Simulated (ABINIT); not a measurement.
# RbCl (Pm-3m): a self-consistent loop beyond G0W0, cycle by cycle

Aim: iterate the self-energy on RbCl (Pm-3m) and follow the gap from cycle to cycle.

Calculated with ABINIT 10.8.3; LDA and many-body steps on it, plane waves.

## (1) Starting point

The structure is cubic, space group Pm-3m (No. 221). Conventional cell: a = 3.936 Å, b = 3.936 Å, c = 3.936 Å, α = 90.00°, β = 90.00°, γ = 90.00°. Rb has 8 Cl at 3.41 Å nearest. Cl has 8 Rb at 3.41 Å nearest. Farther neighbours and most contacts between anions are not listed.

As a file:

```cif
data_structure
_symmetry_space_group_name_H-M 'P 1'
_symmetry_Int_Tables_number 1
_cell_length_a 3.9360
_cell_length_b 3.9360
_cell_length_c 3.9360
_cell_angle_alpha 90.000
_cell_angle_beta 90.000
_cell_angle_gamma 90.000
_cell_volume 60.98
loop_
_atom_site_label
_atom_site_type_symbol
_atom_site_fract_x
_atom_site_fract_y
_atom_site_fract_z
_atom_site_occupancy
Rb1 Rb 0.00000 0.00000 0.00000 1
Cl2 Cl 0.50000 0.50000 0.50000 1
```

The cell and positions are those that the Materials Project relaxed with its own functionals (PBE, PBE+U or r2SCAN), kept fixed. This is not the form that RbCl usually takes at ambient conditions.

## (2) Empty states on the mesh, 2×2×2 mesh, 52 bands

This step: ABINIT 10.8.3; DFT, LDA, plane waves, norm-conserving pseudopotentials.

The sums over transitions need many empty states on a uniform mesh; this step solves for them.

File run.abi:

```
acell 3*1.0 Angstrom
rprim 
  3.935970510000 0.000000000000 0.000000000000
  0.000000000000 3.935970510000 0.000000000000
  0.000000000000 0.000000000000 3.935970510000
ntypat 2
znucl 37 17
natom 2
typat 1 2
xred 
  0.000000000000 0.000000000000 0.000000000000
  0.500000000000 0.500000000000 0.500000000000
pp_dirpath "pseudos"
pseudos "Rb.upf, Cl.upf"
ecut 24
ngkpt 2 2 2
nshiftk 1
shiftk 0 0 0
kptopt 1
chksymbreak 0
iscf -2
irdden 1
istwfk *1
nband 52
nbdbuf 4
tolwfr 1e-09
nstep 60
prtvol 0
indata_prefix "in"
outdata_prefix "out"
tmpdata_prefix "tmp"
```

On the command line:

```bash
$ OMP_NUM_THREADS=1 mpirun -n 4 abinit run.abi > log
```

Numbers of over 12 decimals in the logs are rounded to 6 here.

The log of the run:

```text
.Version 10.8.3 of ABINIT. v10.8.2 released Aug 2026.

 Symmetries : space group Pm -3 m (#221); Bravais cP (primitive cubic)
[... echo of the input left out ...]
== DATASET  1 ==================================================================
-   mpi_nproc: 4, omp_nthreads: 1 (-1 if OMP is not activated)

--- !DatasetInfo
iteration_state: {dtset: 1, }
dimensions: {natom: 2, nkpt: 4, mband: 52, nsppol: 1, nspinor: 1, nspden: 1, mpw: 2360, }
cutoff_energies: {ecut:  24.0, pawecutdg:  -1.0, }
[...]
1.03566    1.03566    1.22893    1.22893    1.22893    1.23643    1.26632    1.26632
   1.26632    1.32931    1.32931    1.32931    1.45226    1.45226    1.45226    1.48579
   1.48579    1.48579    1.49847    1.58266
 prteigrs : prtvol=0 or 1, do not print more k-points.

== END DATASET(S) ==============================================================
================================================================================

 -outvars: echo values of variables after computation  --------
            nband          52
             nkpt           4
          spgroup         221
 [... the other variables as echoed above ...]

 Calculation completed.
```

It took 4.8 s on 4 MPI ranks of Arm Neoverse V2, shared host; peak memory 0.25 GiB; 19 s of CPU time.

This step gave:

```
gap                                                           : 4.523 eV
k of the valence top                                          : 0.5, 0.5, 0
k of the conduction bottom                                    : 0, 0, 0
least direct gap                                              : 4.620 eV
k points computed                                             : 4
lowest point of the top converged band, above the valence top : 39.18 eV
```

On this mesh the gap is 4.523 eV.

The density comes from a self-consistent run that is not shown.

## (3) Screening, 2×2×2 mesh, 48 bands, screening to 106.1 eV

The RPA dielectric matrix is built and inverted for each q.

This step: RPA screening on LDA, plane waves, norm-conserving pseudopotentials.

run.abi: that of step 2 with these lines changed.

```diff
@@ -20,10 +20,11 @@
 chksymbreak 0
-iscf -2
-irdden 1
 istwfk *1
-nband 52
-nbdbuf 4
-tolwfr 1e-09
-nstep 60
-prtvol 0
+occopt 1
+irdwfk 1
+optdriver 3
+nband 48
+ecuteps 3.9
+inclvkb 2
+awtr 1
+symchi 1
 indata_prefix "in"
```

The log of the run:

```text
.Version 10.8.3 of ABINIT. v10.8.2 released Aug 2026.

 Symmetries : space group Pm -3 m (#221); Bravais cP (primitive cubic)
[... echo of the input left out ...]
== DATASET  1 ==================================================================
-   mpi_nproc: 4, omp_nthreads: 1 (-1 if OMP is not activated)

--- !DatasetInfo
iteration_state: {dtset: 1, }
dimensions: {natom: 2, nkpt: 4, mband: 48, nsppol: 1, nspinor: 1, nspden: 1, mpw: 2360, }
cutoff_energies: {ecut:  24.0, pawecutdg:  -1.0, }
electrons: {nelect:   1.60000000E+01, charge:   0.00000000E+00, occopt:   1.00000000E+00, tsmear:   1.00000000E-02, }

 SCREENING: Calculation of the susceptibility and dielectric matrices

 Based on a program developped by R.W. Godby, V. Olevano, G. Onida, and L. Reining.
 Incorporated in ABINIT by V. Olevano, G.-M. Rignanese, and M. Torrent.
.Using double precision arithmetic ; gwpc =  8

[... cell and pseudopotentials left out ...]
--------------------------------------------------------------------------------

 ==== K-mesh for the wavefunctions ====
 Number of points in the irreducible wedge :     4
[... list of points left out ...]
 Together with 48 symmetry operations and time-reversal symmetry
 yields     8 points in the full Brillouin Zone.

 ==== Q-mesh for the screening function ====
 Number of points in the irreducible wedge :     4
[... list of points left out ...]
 Together with 48 symmetry operations and time-reversal symmetry
 yields     8 points in the full Brillouin Zone.

 setmesh: FFT mesh size selected  =    24x   24x   24
          total number of points  =        13824

 vcoul_init : cutoff-mode = AUXILIARY_FUNCTION
 q-points for optical limit:   1
     1)      0.000010    0.000020    0.000030

- screening: taking advantage of time-reversal symmetry
- Maximum band index for partially occupied states nbvw = 8
- Remaining bands to be divided among processors   nbcw = 40
- Number of bands treated by each node ~10

 Number of electrons calculated from density =   16.0000; Expected =   16.0000
 average of density, n =  0.038884
 r_s =    1.8311
 omega_plasma =   19.0213 [eV]

 calculating chi0 at frequencies [eV] :
  1    0.000000E+00    0.000000E+00
  2    0.000000E+00    1.902127E+01

--------------------------------------------------------------------------------
  q-point number  1        q = ( 0.000000, 0.000000, 0.000000) [r.l.u.]
--------------------------------------------------------------------------------
[... chi0 elements left out ...]
 For q-point:  0.000010 0.000020 0.000030
  dielectric constant =   3.1308
  dielectric constant without local fields =   3.6211

  Average fulfillment of the sum rule on Im[epsilon] for q-point    1 :     60.25  [%]
[... wings left out ...]
  q-point number  2        q = ( 0.500000, 0.000000, 0.000000) [r.l.u.]
--------------------------------------------------------------------------------
[... chi0 elements left out ...]
  Average fulfillment of the sum rule on Im[epsilon] for q-point    2 :     71.97  [%]

 [... 2 further q-points ...]
```

It took 2.4 s on 4 MPI ranks; peak memory 0.09 GiB.

Numbers from this step:

| Property | Result |
| --- | --- |
| ε∞ with local fields, on this mesh, along the program's q direction | 3.131 |
| the same without local fields | 3.621 |
| plasma frequency | 19.02 eV |
| plane waves in the screening matrix | 147 |

Local fields lower ε∞ by 14 %. On a Γ-centred mesh this coarse the value itself is usually too large, while a short band sum pulls it down.

## (4) G0W0

The self-energy is evaluated for the states that the input lists, and the levels follow from it, in one-shot runs by the linearised quasiparticle equation.

This step: G0W0 on LDA, plane waves, norm-conserving pseudopotentials.

run.abi: that of step 3 with these lines changed.

```diff
@@ -23,8 +23,17 @@
 irdwfk 1
-optdriver 3
+optdriver 4
 nband 48
+gwcalctyp 0
+ecutsigx 24
+symsigma 1
+nkptgw 2
+kptgw 
+  0.5000000000 0.5000000000 0.0000000000
+  0.0000000000 0.0000000000 0.0000000000
+bdgw 
+  6 10
+  6 11
 ecuteps 3.9
-inclvkb 2
-awtr 1
-symchi 1
+irdscr 1
+ppmodel 1
 indata_prefix "in"
```

The log of the run:

```text
.Version 10.8.3 of ABINIT. v10.8.2 released Aug 2026.

 Symmetries : space group Pm -3 m (#221); Bravais cP (primitive cubic)
[... echo of the input left out ...]
== DATASET  1 ==================================================================
-   mpi_nproc: 4, omp_nthreads: 1 (-1 if OMP is not activated)

--- !DatasetInfo
iteration_state: {dtset: 1, }
dimensions: {natom: 2, nkpt: 4, mband: 48, nsppol: 1, nspinor: 1, nspden: 1, mpw: 2360, }
cutoff_energies: {ecut:  24.0, pawecutdg:  -1.0, }
electrons: {nelect:   1.60000000E+01, charge:   0.00000000E+00, occopt:   1.00000000E+00, tsmear:   1.00000000E-02, }

 SIGMA: Calculation of the GW corrections

 Based on a program developped by R.W. Godby, V. Olevano, G. Onida, and L. Reining.
 Incorporated in ABINIT by V. Olevano, G.-M. Rignanese, and M. Torrent.
.Using double precision arithmetic ; gwpc =  8

[... cell and pseudopotentials left out ...]
--------------------------------------------------------------------------------

 ==== K-mesh for the wavefunctions ====
 Number of points in the irreducible wedge :     4
[... list of points left out ...]
 Together with 48 symmetry operations and time-reversal symmetry
 yields     8 points in the full Brillouin Zone.

 ==== Q-mesh for screening function ====
 Number of points in the irreducible wedge :     4
[... list of points left out ...]
 Together with 48 symmetry operations and time-reversal symmetry
 yields     8 points in the full Brillouin Zone.

 vcoul_init : cutoff-mode = AUXILIARY_FUNCTION
 q-points for optical limit:   1
     1)      0.000010    0.000020    0.000030
 setmesh: FFT mesh size selected  =    36x   36x   36
          total number of points  =        46656

 Number of electrons calculated from density =   16.0000; Expected =   16.0000
 average of density, n =  0.038884
 r_s =    1.8311
 omega_plasma =   19.0213 [eV]

 === KS Band Gaps ===
  >>>> For spin  1
   Minimum direct gap =   4.6201 [eV], located at k-point      :   0.0000  0.0000  0.0000
   Fundamental gap    =   4.5235 [eV], Top of valence bands at :   0.5000  0.5000  0.0000
                                       Bottom of conduction at :   0.0000  0.0000  0.0000
 SIGMA fundamental parameters:
 PLASMON POLE MODEL  1
 number of plane-waves for SigmaX                 2325
 number of plane-waves for SigmaC and W            147
 number of plane-waves for wavefunctions          2325
 number of bands                                    48
 number of independent spin polarizations            1
 number of spinorial components                      1
 number of k-points in IBZ                           4
 number of q-points in IBZ                           4
 number of symmetry operations                      48
 number of k-points in BZ                            8
 number of q-points in BZ                            8
 number of frequencies for dSigma/dE                 9
 frequency step for dSigma/dE [eV]                0.25
 number of omega for Sigma on real axis              0
 max omega for Sigma on real axis  [eV]           0.00
 zcut for avoiding poles [eV]                     0.10

 EPSILON^-1 parameters (SCR file):
 dimension of the eps^-1 matrix on file            147
 dimension of the eps^-1 matrix used               147
 number of plane-waves for wavefunctions          2325
 number of bands                                    48
 number of q-points in IBZ                           4
 number of frequencies                               2
 number of real frequencies                          1
 number of imag frequencies                          1

 matrix elements of self-energy operator (all in [eV])

 Perturbative Calculation

--- !SelfEnergy_ee
iteration_state: {dtset: 1, }
kpoint     : [   0.500,    0.500,    0.000, ]
spin       : 1
KS_gap     :    5.838
QP_gap     :    8.713
Delta_QP_KS:    2.876
data: !SigmaeeData |
     Band     E0 <VxcDFT>   SigX SigC(E0)      Z dSigC/dE  Sig(E)    E-E0       E
        6  -1.325 -13.412 -17.767   2.692   0.802  -0.247 -14.745  -1.334  -2.658
        7  -1.325 -13.412 -17.767   2.692   0.802  -0.247 -14.745  -1.334  -2.658
        8  -0.461 -14.135 -18.527   2.763   0.801  -0.248 -15.440  -1.305  -1.766
        9   5.377  -8.187  -3.322  -3.034   0.858  -0.166  -6.616   1.570   6.947
       10   6.177  -8.822  -3.834  -3.003   0.856  -0.168  -7.122   1.700   7.877

--- !SelfEnergy_ee
iteration_state: {dtset: 1, }
kpoint     : [   0.000,    0.000,    0.000, ]
spin       : 1
KS_gap     :    4.620
QP_gap     :    7.349
Delta_QP_KS:    2.729
data: !SigmaeeData |
     Band     E0 <VxcDFT>   SigX SigC(E0)      Z dSigC/dE  Sig(E)    E-E0       E
        6  -0.557 -14.071 -18.435   2.742   0.802  -0.247 -15.372  -1.300  -1.858
        7  -0.557 -14.071 -18.435   2.742   0.802  -0.247 -15.372  -1.300  -1.858
        8  -0.557 -14.071 -18.435   2.742   0.802  -0.247 -15.372  -1.300  -1.858
        9   4.063  -8.425  -3.597  -3.158   0.855  -0.169  -6.997   1.429   5.491
       10   5.467  -8.181  -3.334  -2.961   0.858  -0.165  -6.563   1.618   7.085
       11   5.467  -8.181  -3.334  -2.961   0.858  -0.165  -6.563   1.618   7.085

== END DATASET(S) ==============================================================
================================================================================

 -outvars: echo values of variables after computation  --------
           etotal      0.0000000000E+00
            nband          48
             nkpt           4
          spgroup         221
 [... the other variables as echoed above ...]

 Calculation completed.
```

Wall time 2.7 s (4 MPI ranks); peak memory 0.11 GiB.

Numbers from this step:

| Item | Value |
| --- | --- |
| G0W0 gap on the points computed | 7.257 eV |
| starting gap on the mesh | 4.523 eV |
| k of the valence top | 0.5, 0.5, 0 |
| k of the conduction bottom | 0, 0, 0 |
| Z at the valence top | 0.801 |
| Z at the conduction bottom | 0.855 |
| least direct G0W0 gap on the computed points | 7.349 eV |

The gap on the mesh goes from 4.52 eV to 7.26 eV, a correction of +2.73 eV.

## (5) evGW0, cycle 1

This step: evGW0 on LDA, plane waves, norm-conserving pseudopotentials.

run.abi: that of step 4 with these lines changed.

```diff
@@ -25,12 +25,16 @@
 nband 48
-gwcalctyp 0
+gwcalctyp 10
 ecutsigx 24
 symsigma 1
-nkptgw 2
+nkptgw 4
 kptgw 
+  0.0000000000 0.0000000000 0.0000000000
+  0.5000000000 0.0000000000 0.0000000000
   0.5000000000 0.5000000000 0.0000000000
-  0.0000000000 0.0000000000 0.0000000000
+  0.5000000000 0.5000000000 0.5000000000
 bdgw 
-  6 10
-  6 11
+  1 14
+  1 14
+  1 14
+  1 14
 ecuteps 3.9
```

The log of the run:

```text
.Version 10.8.3 of ABINIT. v10.8.2 released Aug 2026.

 Symmetries : space group Pm -3 m (#221); Bravais cP (primitive cubic)
[... echo of the input left out ...]
== DATASET  1 ==================================================================
-   mpi_nproc: 4, omp_nthreads: 1 (-1 if OMP is not activated)

--- !DatasetInfo
iteration_state: {dtset: 1, }
dimensions: {natom: 2, nkpt: 4, mband: 48, nsppol: 1, nspinor: 1, nspden: 1, mpw: 2360, }
cutoff_energies: {ecut:  24.0, pawecutdg:  -1.0, }
electrons: {nelect:   1.60000000E+01, charge:   0.00000000E+00, occopt:   1.00000000E+00, tsmear:   1.00000000E-02, }

 SIGMA: Calculation of the GW corrections

 Based on a program developped by R.W. Godby, V. Olevano, G. Onida, and L. Reining.
 Incorporated in ABINIT by V. Olevano, G.-M. Rignanese, and M. Torrent.
.Using double precision arithmetic ; gwpc =  8

[... cell and pseudopotentials left out ...]
--------------------------------------------------------------------------------

 ==== K-mesh for the wavefunctions ====
 Number of points in the irreducible wedge :     4
[... list of points left out ...]
 Together with 48 symmetry operations and time-reversal symmetry
 yields     8 points in the full Brillouin Zone.

 ==== Q-mesh for screening function ====
 Number of points in the irreducible wedge :     4
[... list of points left out ...]
 Together with 48 symmetry operations and time-reversal symmetry
 yields     8 points in the full Brillouin Zone.

 vcoul_init : cutoff-mode = AUXILIARY_FUNCTION
 q-points for optical limit:   1
     1)      0.000010    0.000020    0.000030
 setmesh: FFT mesh size selected  =    36x   36x   36
          total number of points  =        46656

 Number of electrons calculated from density =   16.0000; Expected =   16.0000
[...]
kpoint     : [   0.500,    0.500,    0.000, ]
spin       : 1
KS_gap     :    5.838
QP_gap     :    8.713
Delta_QP_KS:    2.876
data: !SigmaeeData |
     Band     E_DFT   <VxcDFT>   E(N-1)  <Hhartree>   SigX  SigC[E(N-1)]    Z     dSigC/dE  Sig[E(N)]  DeltaE  E(N)_pert E(N)_diago
[...]
--- !SelfEnergy_ee
iteration_state: {dtset: 1, }
kpoint     : [   0.500,    0.500,    0.500, ]
spin       : 1
KS_gap     :   10.584
QP_gap     :   13.688
Delta_QP_KS:    3.104
data: !SigmaeeData |
     Band     E_DFT   <VxcDFT>   E(N-1)  <Hhartree>   SigX  SigC[E(N-1)]    Z     dSigC/dE  Sig[E(N)]  DeltaE  E(N)_pert E(N)_diago
[...]
13     9.073   -11.066     9.073    20.139    -5.613    -3.127     0.827    -0.209    -9.142     1.924    10.996    11.398
       14     9.073   -11.066     9.073    20.139    -5.613    -3.127     0.827    -0.209    -9.142     1.924    10.996    11.398

 New Fermi energy :        6.694034E-02 Ha ,    1.821539E+00 eV
 New Exchange energy :    -6.085544E+00 Ha ,   -1.655961E+02 eV

 === QP Band Gaps ===
  >>>> For spin  1
   Minimum direct gap =   7.9114 [eV], located at k-point      :   0.0000  0.0000  0.0000
   Fundamental gap    =   7.8226 [eV], Top of valence bands at :   0.5000  0.5000  0.0000
                                       Bottom of conduction at :   0.0000  0.0000  0.0000

 writing QP data on file : out_QPS

 Convergence of QP corrections
 >>>>> For spin  1 <<<<<
.  kptgw no:  1; Maximum DeltaE = (   2.388   0.000) for band index: 14
.  kptgw no:  2; Maximum DeltaE = (   2.112   0.000) for band index: 13
.  kptgw no:  3; Maximum DeltaE = (   2.012   0.000) for band index: 12
.  kptgw no:  4; Maximum DeltaE = (  -1.925  -0.017) for band index:  5

== END DATASET(S) ==============================================================
================================================================================

 -outvars: echo values of variables after computation  --------
           etotal      0.0000000000E+00
            nband          48
             nkpt           4
          spgroup         221
 [... the other variables as echoed above ...]

 Calculation completed.
```

Wall time 5.7 s (4 MPI ranks); peak memory 0.47 GiB.

This step gave:

```
quasiparticle gap on the mesh                         : 7.823 eV
gap of the density functional on the mesh             : 4.523 eV
k of the valence top                                  : 0.5, 0.5, 0
k of the conduction bottom                            : 0, 0, 0
Z at the valence top                                  : 0.801
Z at the conduction bottom                            : 0.855
least direct quasiparticle gap on the computed points : 7.912 eV
```

Against G0W0 in ABINIT (2×2×2 mesh, 48 bands, screening to 106.1 eV, Godby-Needs plasmon pole), the gap moves by +0.566 eV. This first cycle still uses the starting levels; it takes the full correction, at all points of the mesh, and its linearised value is 7.257 eV.

## (6) evGW0, cycle 2

The corrected levels of the last cycle go back in.

run.abi: that of step 5 with these lines changed.

```diff
@@ -42,2 +42,3 @@
 ppmodel 1
+irdqps 1
 indata_prefix "in"
```

The log of the run:

```text
.Version 10.8.3 of ABINIT. v10.8.2 released Aug 2026.

 Symmetries : space group Pm -3 m (#221); Bravais cP (primitive cubic)
[... echo of the input left out ...]
== DATASET  1 ==================================================================
-   mpi_nproc: 4, omp_nthreads: 1 (-1 if OMP is not activated)

--- !DatasetInfo
iteration_state: {dtset: 1, }
dimensions: {natom: 2, nkpt: 4, mband: 48, nsppol: 1, nspinor: 1, nspden: 1, mpw: 2360, }
cutoff_energies: {ecut:  24.0, pawecutdg:  -1.0, }
[...]
.  kptgw no:  2; Maximum DeltaE = (  -0.833  -0.087) for band index:  1
.  kptgw no:  3; Maximum DeltaE = (  -1.458  -0.308) for band index:  1
.  kptgw no:  4; Maximum DeltaE = (  -1.207  -0.327) for band index:  1

== END DATASET(S) ==============================================================
================================================================================

 -outvars: echo values of variables after computation  --------
           etotal      0.0000000000E+00
            nband          48
             nkpt           4
          spgroup         221
 [... the other variables as echoed above ...]

 Calculation completed.
```

It took 5.7 s on 4 MPI ranks; peak memory 0.47 GiB.

This step gave:

- quasiparticle gap on the mesh: 7.678 eV
- gap of the density functional on the mesh: 4.523 eV
- k of the valence top: 0.5, 0.5, 0
- k of the conduction bottom: 0, 0, 0
- least direct quasiparticle gap on the computed points: 7.769 eV

Against the cycle before, the gap moves by −0.145 eV.

(Part 1 of 3 ends here.)

[Paths, hosts, dates, memory and timing lines, banners, echoed tables and standing remarks are left out of the program output.]

[Logs are printed without paths, hosts, clocks, repeated set-up lines and the standing remarks that a program may print on its own settings, such as how far it seeks lower states.]

[Runs of the session that timed out or met a known fault of the program may be left out.]

[Hosts, paths, dates, database ids (printed as entryN), source tags and the programs' standing remarks are cut or masked in the printed files.]

[G0W0 gaps are taken among the corrected bands and points alone; a level outside them can change the order at an edge.]

[Where the unnamed code stands beside ABINIT at settings called matched, ABINIT's density can come from a denser mesh and the files from another edition; pairs whose starting gaps differed by over 0.03 eV were left out, so agreement reads better than it is.]
